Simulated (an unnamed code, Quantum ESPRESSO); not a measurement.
# NaCl (Fm-3m): what a setting does to the phonons, part 3 of 6

Which settings are enough for the phonons of NaCl (Fm-3m)?

Quantum ESPRESSO 7.5; DFT PBEsol, scalar-relativistic, plane waves, GBRV ultrasoft pseudopotentials.

So far, mean static dielectric tensor (ions relaxed, fixed cell): step 6 (zone-centre analysis) 6.01.

The database entry behind the starting cell differs from later determinations by our own check (an axis about 0.4 % short against later determinations), so it need not match the best structure at ambient conditions.

## Step 9: Response at one wavevector, k mesh 2×2×2

File ph.in:

```
phonons
&inputph
   prefix = 'x'
   outdir = './tmp'
   fildyn = 's.dyn'
   tr2_ph = 1.0d-18
/
-0.353553390593 -0.353553390593 0.353553390593
```

Launch:

```sh
$ OMP_NUM_THREADS=1 mpirun -n 2 ph.x -nk 2 -in ph.in > ph.out
```

Output:

```text
[banners, grids, parts of the stress and lines that vanish by symmetry left out]
[banner, memory and clock lines left out]
Program PHONON v.7.5

     ./tmp/x.save/

     IMPORTANT: XC functional enforced from input :
     Exchange-correlation= PBESOL
                           (   1   4  10   8   0   0   0)
     Any further DFT definition will be discarded
     Please, verify this is what you really want

     G-vector sticks info

     negative rho (up, down):  1.461E-02 0.000E+00
     Reading collected, re-writing distributed wavefunctions in ./tmp/

     Number and degeneracy of irreps per q-point
       N         xq(1)         xq(2)         xq(3)   N irreps
       1  -0.353553391  -0.353553391   0.353553391       4
        1   2   1   2

     Calculation of q =   -0.3535534  -0.3535534   0.3535534

     G-vector sticks info

     Title:
     phonons

     bravais-lattice index     =            0
     lattice parameter (alat)  =       7.4963  a.u.
     unit-cell volume          =     297.8702 (a.u.)^3
     number of atoms/cell      =            2
     number of atomic types    =            2
     number of electrons       =        16.00
     number of Kohn-Sham states=           10
     kinetic-energy cutoff     =      45.0000  Ry
     charge density cutoff     =     270.0000  Ry
     Exchange-correlation= PBESOL
                           (   1   4  10   8   0   0   0)

     celldm(1)=   7.496307  celldm(2)=   0.000000  celldm(3)=   0.000000
     celldm(4)=   0.000000  celldm(5)=   0.000000  celldm(6)=   0.000000

     crystal axes: (cart. coord. in units of alat)
               a(1) = (  -0.707107   0.000000   0.707107 )
               a(2) = (   0.000000   0.707107   0.707107 )
               a(3) = (  -0.707107   0.707107   0.000000 )

     reciprocal axes: (cart. coord. in units 2 pi/alat)
               b(1) = ( -0.707107 -0.707107  0.707107 )
               b(2) = (  0.707107  0.707107  0.707107 )
               b(3) = ( -0.707107  0.707107 -0.707107 )

     PseudoPot. # 1 for Na read from file:
     ./pseudo/Na.upf
     Pseudo is Ultrasoft, Zval =  9.0
     Using radial grid of  819 points,  5 beta functions with:
                l(1) =   0
                l(2) =   0
                l(3) =   1
                l(4) =   1
                l(5) =   2
     Q(r) pseudized with  8 coefficients,  rinner =    1.250   1.250   1.250
                                                       1.250   1.250

     PseudoPot. # 2 for Cl read from file:
     ./pseudo/Cl.upf
     Pseudo is Ultrasoft + core correction, Zval =  7.0
     Using radial grid of  909 points,  6 beta functions with:
                l(1) =   0
                l(2) =   0
                l(3) =   1
                l(4) =   1
                l(5) =   2
                l(6) =   2
     Q(r) pseudized with  8 coefficients,  rinner =    1.300   1.300   1.300
                                                       1.300   1.300

     atomic species   valence    mass     pseudopotential
     Na                9.00    22.98980     Na( 1.00)
     Cl                7.00    35.45000     Cl( 1.00)

     48 Sym. Ops., with inversion, found

   Cartesian axes

     site n.     atom                  positions (alat units)
         1        Na     tau(   1) = (   0.0000000   0.0000000   0.0000000  )
         2        Cl     tau(   2) = (  -0.7071068   0.7071068   0.7071068  )

     number of k points=     8
                       cart. coord. in units 2pi/alat
        k(    1) = (   0.0000000   0.0000000   0.0000000), wk =   0.2500000
        k(    2) = (  -0.3535534  -0.3535534   0.3535534), wk =   0.0000000
        k(    3) = (   0.3535534  -0.3535534   0.3535534), wk =   0.7500000
        [... further k-points left out ...]

     Dense  grid:    22227 G-vectors     FFT dimensions: (  40,  40,  40)

     Smooth grid:    12051 G-vectors     FFT dimensions: (  36,  36,  36)

     The potential is recalculated from file :
     .x.save/charge-density

     negative rho (up, down):  1.461E-02 0.000E+00
     Starting wfcs are    9 atomic +    1 random wfcs

     Band Structure Calculation
     Davidson diagonalization with overlap

     ethr =  6.25E-11,  avg # of iterations = 25.8

     End of band structure calculation

          k = 0.0000 0.0000 0.0000 (  1471 PWs)   bands (ev):

   -47.6027 -19.6836 -19.6836 -19.6836 -11.4167   1.2418   1.2418   1.2418
     6.1510  12.0648

          k =-0.3536-0.3536 0.3536 (  1502 PWs)   bands (ev):

   -47.6018 -19.7154 -19.6860 -19.6860 -11.0506  -0.8150   0.9566   0.9566
     8.2499  11.8210

     [... levels at further k-points left out ...]

     highest occupied, lowest unoccupied level (ev):     1.2418    6.1510

     Writing config to output data dir .x.save/ :
     XML data file

     phonons

     bravais-lattice index     =            0
     lattice parameter (alat)  =       7.4963  a.u.
     unit-cell volume          =     297.8702 (a.u.)^3
     number of atoms/cell      =            2
     number of atomic types    =            2
     kinetic-energy cut-off    =      45.0000  Ry
     charge density cut-off    =     270.0000  Ry
     convergence threshold     =      1.0E-18
     beta                      =       0.7000
     number of iterations used =            4
     Exchange-correlation= PBESOL
                           (   1   4  10   8   0   0   0)

     celldm(1)=    7.49631  celldm(2)=    0.00000  celldm(3)=    0.00000
     celldm(4)=    0.00000  celldm(5)=    0.00000  celldm(6)=    0.00000

     crystal axes: (cart. coord. in units of alat)
               a(1) = ( -0.7071  0.0000  0.7071 )
               a(2) = (  0.0000  0.7071  0.7071 )
               a(3) = ( -0.7071  0.7071  0.0000 )

     reciprocal axes: (cart. coord. in units 2 pi/alat)
               b(1) = ( -0.7071 -0.7071  0.7071 )
               b(2) = (  0.7071  0.7071  0.7071 )
               b(3) = ( -0.7071  0.7071 -0.7071 )

     Atoms inside the unit cell:

     Cartesian axes

     site n.  atom      mass           positions (alat units)
        1  Na     22.9898   tau(    1) = (    0.00000    0.00000    0.00000  )
        2  Cl     35.4500   tau(    2) = (   -0.70711    0.70711    0.70711  )

     Computing dynamical matrix for
                    q = (  -0.3535534  -0.3535534   0.3535534 )

     13 Sym.Ops. (with q -> -q+G )

     G cutoff =  384.3251  (  22227 G-vectors)     FFT grid: ( 40, 40, 40)
     G cutoff =  256.2167  (  12051 G-vectors)  smooth grid: ( 36, 36, 36)
     number of k points=     8
                       cart. coord. in units 2pi/alat
        k(    1) = (   0.0000000   0.0000000   0.0000000), wk =   0.2500000
        k(    2) = (  -0.3535534  -0.3535534   0.3535534), wk =   0.0000000
        k(    3) = (   0.3535534  -0.3535534   0.3535534), wk =   0.7500000
        [... further k-points left out ...]

     PseudoPot. # 1 for Na read from file:
     ./pseudo/Na.upf
     Pseudo is Ultrasoft, Zval =  9.0
     Using radial grid of  819 points,  5 beta functions with:
                l(1) =   0
                l(2) =   0
                l(3) =   1
                l(4) =   1
                l(5) =   2
     Q(r) pseudized with  8 coefficients,  rinner =    1.250   1.250   1.250
                                                       1.250   1.250

     PseudoPot. # 2 for Cl read from file:
     ./pseudo/Cl.upf
     Pseudo is Ultrasoft + core correction, Zval =  7.0
     Using radial grid of  909 points,  6 beta functions with:
                l(1) =   0
                l(2) =   0
                l(3) =   1
                l(4) =   1
                l(5) =   2
                l(6) =   2
     Q(r) pseudized with  8 coefficients,  rinner =    1.300   1.300   1.300
                                                       1.300   1.300

     Mode symmetry, D_3d (-3m)  point group:

     Atomic displacements:
     There are    4 irreducible representations

     Representation     1      1 modes -  To be done

     Representation     2      2 modes -  To be done

     Representation     3      1 modes -  To be done

     Representation     4      2 modes -  To be done

     Message from routine init_vloc:
     Interpolation table for Vloc re-allocated

     Alpha used in Ewald sum =   2.7000

     negative rho (up, down):  1.461E-02 0.000E+00

     Representation #   1 mode #   1

     Self-consistent Calculation

      iter #   1   av.it.:   5.8
      thresh= 1.000E-02 alpha_mix =  0.700 |ddv_scf|^2 =  5.544E-05

      iter #   2   av.it.:   9.2
      thresh= 7.446E-04 alpha_mix =  0.700 |ddv_scf|^2 =  4.868E-05

      iter #   3   av.it.:   8.5
      thresh= 6.977E-04 alpha_mix =  0.700 |ddv_scf|^2 =  5.255E-09

      iter #   4   av.it.:  11.0
      thresh= 7.249E-06 alpha_mix =  0.700 |ddv_scf|^2 =  1.089E-09

      iter #   5   av.it.:  10.2
      thresh= 3.300E-06 alpha_mix =  0.700 |ddv_scf|^2 =  1.218E-11

      iter #   6   av.it.:  11.0
      thresh= 3.490E-07 alpha_mix =  0.700 |ddv_scf|^2 =  1.740E-13

      iter #   7   av.it.:  10.5
      thresh= 4.171E-08 alpha_mix =  0.700 |ddv_scf|^2 =  2.701E-14

      iter #   8   av.it.:   9.8
      thresh= 1.644E-08 alpha_mix =  0.700 |ddv_scf|^2 =  9.216E-17

      iter #   9   av.it.:  10.5
      thresh= 9.600E-10 alpha_mix =  0.700 |ddv_scf|^2 =  9.761E-18

      iter #  10   av.it.:  10.2
      thresh= 3.124E-10 alpha_mix =  0.700 |ddv_scf|^2 =  1.821E-19

     End of self-consistent calculation

     Convergence has been achieved

     Representation #   2 modes #   2   3

     Self-consistent Calculation

      iter #   1   av.it.:   5.5
      thresh= 1.000E-02 alpha_mix =  0.700 |ddv_scf|^2 =  8.562E-07

      iter #   2   av.it.:  10.9
      thresh= 9.253E-05 alpha_mix =  0.700 |ddv_scf|^2 =  1.068E-07

      iter #   3   av.it.:  10.2
      thresh= 3.268E-05 alpha_mix =  0.700 |ddv_scf|^2 =  9.031E-10

      iter #   4   av.it.:  11.4
      thresh= 3.005E-06 alpha_mix =  0.700 |ddv_scf|^2 =  7.217E-12

[...]
End of self-consistent calculation

     Convergence has been achieved

     Representation #   3 mode #   4

     Self-consistent Calculation

[...]
End of self-consistent calculation

     Convergence has been achieved

     Representation #   4 modes #   5   6

     Self-consistent Calculation

[...]
iter #   2   av.it.:   9.5
      thresh= 1.733E-04 alpha_mix =  0.700 |ddv_scf|^2 =  4.538E-08

      iter #   3   av.it.:  10.0
      thresh= 2.130E-05 alpha_mix =  0.700 |ddv_scf|^2 =  3.491E-10

      iter #   4   av.it.:  10.1
      thresh= 1.868E-06 alpha_mix =  0.700 |ddv_scf|^2 =  1.059E-11

      iter #   5   av.it.:   9.5
      thresh= 3.254E-07 alpha_mix =  0.700 |ddv_scf|^2 =  3.068E-14

      iter #   6   av.it.:  11.0
      thresh= 1.752E-08 alpha_mix =  0.700 |ddv_scf|^2 =  2.699E-16

      iter #   7   av.it.:  10.5
      thresh= 1.643E-09 alpha_mix =  0.700 |ddv_scf|^2 =  1.220E-17

      iter #   8   av.it.:  10.0
      thresh= 3.493E-10 alpha_mix =  0.700 |ddv_scf|^2 =  8.173E-21

     End of self-consistent calculation

     Convergence has been achieved

     Number of q in the star =    4
     List of q in the star:
          1  -0.353553391  -0.353553391   0.353553391
          2  -0.353553391   0.353553391  -0.353553391
          3  -0.353553391   0.353553391   0.353553391
          4  -0.353553391  -0.353553391  -0.353553391

     Diagonalizing the dynamical matrix

     q = (   -0.353553391  -0.353553391   0.353553391 )

 **************************************************************************
     freq (    1) =       2.408841 [THz] =      80.350271 [cm-1]
     freq (    2) =       2.408841 [THz] =      80.350271 [cm-1]
     freq (    3) =       3.913491 [THz] =     130.540007 [cm-1]
     freq (    4) =       3.913491 [THz] =     130.540007 [cm-1]
     freq (    5) =       4.959222 [THz] =     165.421845 [cm-1]
     freq (    6) =       6.472321 [THz] =     215.893379 [cm-1]
 **************************************************************************

     Mode symmetry, D_3d (-3m)  point group:

     freq (   1-   2) =         80.4  [cm-1]   --> E_g  L_3
     freq (   3-   4) =        130.5  [cm-1]   --> E_u  L_3'
     freq (   5-   5) =        165.4  [cm-1]   --> A_1g L_1
     freq (   6-   6) =        215.9  [cm-1]   --> A_2u L_2'
```

## Step 10: Self-consistent run for the response, k mesh 3×3×3

File scf.in:

```
&control
   calculation = 'scf'
   prefix = 'x'
   outdir = './tmp'
   pseudo_dir = './pseudo'
   tprnfor = .true.
   tstress = .true.
/
&system
   ibrav = 0
   nat = 2
   ntyp = 2
   ecutwfc = 45.0
   ecutrho = 270.0
   occupations = 'fixed'
   nbnd = 10
/
&electrons
   conv_thr = 1.0d-12
   mixing_beta = 0.7
   electron_maxstep = 100
/
ATOMIC_SPECIES
 Na     22.9898  Na.upf
 Cl     35.4500  Cl.upf
CELL_PARAMETERS angstrom
    -2.805004129    0.000000000    2.805004129
     0.000000000    2.805004129    2.805004129
    -2.805004129    2.805004129    0.000000000
ATOMIC_POSITIONS crystal
 Na     0.000000000   0.000000000   0.000000000
 Cl     0.500000000   0.500000000   0.500000000
K_POINTS automatic
 3 3 3 0 0 0
```

Launch:

```sh
$ OMP_NUM_THREADS=1 mpirun -n 2 pw.x -nk 2 -in scf.in > scf.out
```

Output:

```text
[banners, grids, parts of the stress and lines that vanish by symmetry left out]
[banner, memory and clock lines left out]
Program PWSCF v.7.5

[...]
kinetic-energy cutoff     =      45.0000  Ry
     charge density cutoff     =     270.0000  Ry
     scf convergence threshold =      1.0E-12
[...]
Exchange-correlation= SLA  PW   PSX  PSC
                           (   1   4  10   8   0   0   0)
[...]
48 Sym. Ops., with inversion, found
[...]
number of k points=     4
[...]
End of self-consistent calculation
[...]
highest occupied, lowest unoccupied level (ev):     1.0824    6.0636
!    total energy              =    -128.63115263 Ry
[...]
convergence has been achieved in  12 iterations
[...]
atom    1 type  1   force =     0.00000000    0.00000000    0.00000000
     atom    2 type  2   force =     0.00000000    0.00000000   -0.00000000
     Total force =     0.000000     Total SCF correction =     0.000000
[...]
total   stress  (Ry/bohr**3)                   (kbar)     P=        1.99
[...]
XML data file, charge density, pseudopotentials, collected wavefunctions
```

## Step 11: Response at one wavevector, k mesh 3×3×3

It starts from a fresh copy of the ground state of step 10.

ph.in is that of step 9.

Launch:

```sh
$ OMP_NUM_THREADS=1 mpirun -n 2 ph.x -nk 2 -in ph.in > ph.out
```

Output:

```text
[banners, grids, parts of the stress and lines that vanish by symmetry left out]
[banner, memory and clock lines left out]
Program PHONON v.7.5

[...]
Exchange-correlation= PBESOL
                           (   1   4  10   8   0   0   0)
[...]
kinetic-energy cutoff     =      45.0000  Ry
     charge density cutoff     =     270.0000  Ry
     Exchange-correlation= PBESOL
                           (   1   4  10   8   0   0   0)
[...]
48 Sym. Ops., with inversion, found
[...]
number of k points=    12
[...]
End of band structure calculation
[...]
highest occupied, lowest unoccupied level (ev):     1.0824    6.0636
[...]
kinetic-energy cut-off    =      45.0000  Ry
     charge density cut-off    =     270.0000  Ry
     convergence threshold     =      1.0E-18
[...]
Exchange-correlation= PBESOL
                           (   1   4  10   8   0   0   0)
[...]
End of self-consistent calculation
     Convergence has been achieved
     Representation #   2 modes #   2   3
[...]
End of self-consistent calculation
     Convergence has been achieved
     Representation #   3 mode #   4
[...]
End of self-consistent calculation
     Convergence has been achieved
     Representation #   4 modes #   5   6
[...]
End of self-consistent calculation
     Convergence has been achieved
[...]
q = (   -0.353553391  -0.353553391   0.353553391 )
[...]
freq (    1) =       3.408699 [THz] =     113.701947 [cm-1]
     freq (    2) =       3.408699 [THz] =     113.701947 [cm-1]
     freq (    3) =       4.173960 [THz] =     139.228323 [cm-1]
     freq (    4) =       4.173960 [THz] =     139.228323 [cm-1]
     freq (    5) =       5.180079 [THz] =     172.788834 [cm-1]
     freq (    6) =       6.470283 [THz] =     215.825405 [cm-1]
[...]
Mode symmetry, D_3d (-3m)  point group:
     freq (   1-   2) =        113.7  [cm-1]   --> E_g  L_3
     freq (   3-   4) =        139.2  [cm-1]   --> E_u  L_3'
     freq (   5-   5) =        172.8  [cm-1]   --> A_1g L_1
     freq (   6-   6) =        215.8  [cm-1]   --> A_2u L_2'
```

## Step 12: Ground state, k mesh 4×4×4

Changes to scf.in since step 10:

```diff
@@ -33,2 +33,2 @@
 K_POINTS automatic
- 3 3 3 0 0 0
+ 4 4 4 0 0 0
```

Launch:

```sh
$ OMP_NUM_THREADS=1 mpirun -n 2 pw.x -nk 2 -in scf.in > scf.out
```

Output:

```text
[banners, grids, parts of the stress and lines that vanish by symmetry left out]
[banner, memory and clock lines left out]
Program PWSCF v.7.5

[...]
kinetic-energy cutoff     =      45.0000  Ry
     charge density cutoff     =     270.0000  Ry
     scf convergence threshold =      1.0E-12
[...]
Exchange-correlation= SLA  PW   PSX  PSC
                           (   1   4  10   8   0   0   0)
[...]
48 Sym. Ops., with inversion, found
[...]
number of k points=     8
[...]
End of self-consistent calculation
[...]
highest occupied, lowest unoccupied level (ev):     1.0643    6.0541
!    total energy              =    -128.63254923 Ry
[...]
convergence has been achieved in  10 iterations
[...]
atom    1 type  1   force =     0.00000000    0.00000000    0.00000000
     atom    2 type  2   force =     0.00000000    0.00000000    0.00000000
     Total force =     0.000000     Total SCF correction =     0.000000
[...]
total   stress  (Ry/bohr**3)                   (kbar)     P=        0.02
[...]
XML data file, charge density, pseudopotentials, collected wavefunctions
```

## Step 13: Response at one wavevector, k mesh 4×4×4

It starts from a fresh copy of the ground state of step 12.

ph.in is that of step 11.

Launch:

```sh
$ OMP_NUM_THREADS=1 mpirun -n 2 ph.x -nk 2 -in ph.in > ph.out
```

Output:

```text
[banners, grids, parts of the stress and lines that vanish by symmetry left out]
[banner, memory and clock lines left out]
Program PHONON v.7.5

[...]
Exchange-correlation= PBESOL
                           (   1   4  10   8   0   0   0)
[...]
kinetic-energy cutoff     =      45.0000  Ry
     charge density cutoff     =     270.0000  Ry
     Exchange-correlation= PBESOL
                           (   1   4  10   8   0   0   0)
[...]
48 Sym. Ops., with inversion, found
[...]
number of k points=    26
[...]
End of band structure calculation
[...]
highest occupied, lowest unoccupied level (ev):     1.0643    6.0541
[...]
kinetic-energy cut-off    =      45.0000  Ry
     charge density cut-off    =     270.0000  Ry
     convergence threshold     =      1.0E-18
[...]
Exchange-correlation= PBESOL
                           (   1   4  10   8   0   0   0)
[...]
End of self-consistent calculation
     Convergence has been achieved
     Representation #   2 modes #   2   3
[...]
End of self-consistent calculation
     Convergence has been achieved
     Representation #   3 mode #   4
[...]
End of self-consistent calculation
     Convergence has been achieved
     Representation #   4 modes #   5   6
[...]
End of self-consistent calculation
     Convergence has been achieved
[...]
q = (   -0.353553391  -0.353553391   0.353553391 )
[...]
freq (    1) =       3.407653 [THz] =     113.667067 [cm-1]
     freq (    2) =       3.407653 [THz] =     113.667067 [cm-1]
     freq (    3) =       4.048818 [THz] =     135.054033 [cm-1]
     freq (    4) =       4.048818 [THz] =     135.054033 [cm-1]
     freq (    5) =       5.103574 [THz] =     170.236897 [cm-1]
     freq (    6) =       6.450607 [THz] =     215.169075 [cm-1]
[...]
Mode symmetry, D_3d (-3m)  point group:
     freq (   1-   2) =        113.7  [cm-1]   --> E_g  L_3
     freq (   3-   4) =        135.1  [cm-1]   --> E_u  L_3'
     freq (   5-   5) =        170.2  [cm-1]   --> A_1g L_1
     freq (   6-   6) =        215.2  [cm-1]   --> A_2u L_2'
```

## Step 14: Ground state, k mesh 6×6×6

Changes to scf.in since step 12:

```diff
@@ -33,2 +33,2 @@
 K_POINTS automatic
- 4 4 4 0 0 0
+ 6 6 6 0 0 0
```

Launch:

```sh
$ OMP_NUM_THREADS=1 mpirun -n 2 pw.x -nk 2 -in scf.in > scf.out
```

Output:

```text
[banners, grids, parts of the stress and lines that vanish by symmetry left out]
[banner, memory and clock lines left out]
Program PWSCF v.7.5

[...]
kinetic-energy cutoff     =      45.0000  Ry
     charge density cutoff     =     270.0000  Ry
     scf convergence threshold =      1.0E-12
[...]
Exchange-correlation= SLA  PW   PSX  PSC
                           (   1   4  10   8   0   0   0)
[...]
48 Sym. Ops., with inversion, found
[...]
number of k points=    16
[...]
End of self-consistent calculation
[...]
highest occupied, lowest unoccupied level (ev):     1.0616    6.0527
!    total energy              =    -128.63269971 Ry
[...]
convergence has been achieved in  10 iterations
[...]
atom    1 type  1   force =     0.00000000    0.00000000    0.00000000
     atom    2 type  2   force =     0.00000000    0.00000000    0.00000000
     Total force =     0.000000     Total SCF correction =     0.000000
[...]
total   stress  (Ry/bohr**3)                   (kbar)     P=       -0.25
[...]
XML data file, charge density, pseudopotentials, collected wavefunctions
```

(Continued in part 4 of 6.)

[Host names and launcher messages were left out of these logs when they were recorded.]

[Logs are printed without paths, hosts, clocks, repeated set-up lines and the standing remarks that a program may print on its own settings, such as how far it seeks lower states.]

[Hosts, paths, dates, database ids (printed as entryN), source tags and the programs' standing remarks are cut or masked in the printed files.]
